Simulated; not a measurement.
The system is GaAs (F-43m), space group F-43m.

```cif
data_structure
_symmetry_space_group_name_H-M 'P 1'
_symmetry_Int_Tables_number 1
_cell_length_a 4.0626
_cell_length_b 4.0626
_cell_length_c 4.0626
_cell_angle_alpha 60.000
_cell_angle_beta 60.000
_cell_angle_gamma 60.000
_cell_volume 47.41
loop_
_atom_site_label
_atom_site_type_symbol
_atom_site_fract_x
_atom_site_fract_y
_atom_site_fract_z
_atom_site_occupancy
Ga1 Ga 0.00000 0.00000 0.00000 1
As2 As 0.25000 0.25000 0.25000 1
```

Computed with an electronic-structure code: DFT PBE, scalar-relativistic, plane waves, PAW. Settings: cutoff 420 eV, 12×12×12 k-mesh, Gaussian occupations, smearing width 0.02 eV.

Without the LO-TO term. Patterns of degenerate modes are one choice out of their space.

Q: Predict the vibrational modes at Γ.

2 atoms give 6 modes, of which three are translations at zero and 3 are optical. In the optical mode the centre of mass rests, so Ga takes the share M(As)/(M(Ga) + M(As)) = 52 % of the kinetic energy. The highest mode in this list at Γ, 251.9 cm⁻¹, has its largest share on Ga (52 % of the kinetic energy).

Without the LO-TO term. The modes at Γ (shares of kinetic energy by element, %):

| mode | frequency (cm⁻¹) | symmetry | Ga % | As % |
| --- | --- | --- | --- | --- |
| 1 | 0.0 | acoustic | 48 | 52 |
| 2 | 0.0 | acoustic | 48 | 52 |
| 3 | 0.0 | acoustic | 48 | 52 |
| 4 | 251.9 | T2 | 52 | 48 |
| 5 | 251.9 | T2 | 52 | 48 |
| 6 | 251.9 | T2 | 52 | 48 |

Displacements in mode 6 (251.9 cm⁻¹), the largest set to 1:
```
Ga1  0.00  1.00  0.00
As2  0.00 -0.93  0.00
```

Measured cost: 4.7 s on 4 threads of AMD EPYC 9R45 (Zen 5), shared host (DFPT phonons, PBE, GaAs, 2 atoms, k-mesh 12×12×12, cutoff 420 eV).

[Logs are printed without paths, hosts, clocks, repeated set-up lines and the standing remarks that a program may print on its own settings, such as how far it seeks lower states.]

[Hosts, paths, dates, database ids (printed as entryN), source tags and the programs' standing remarks are cut or masked in the printed files.]
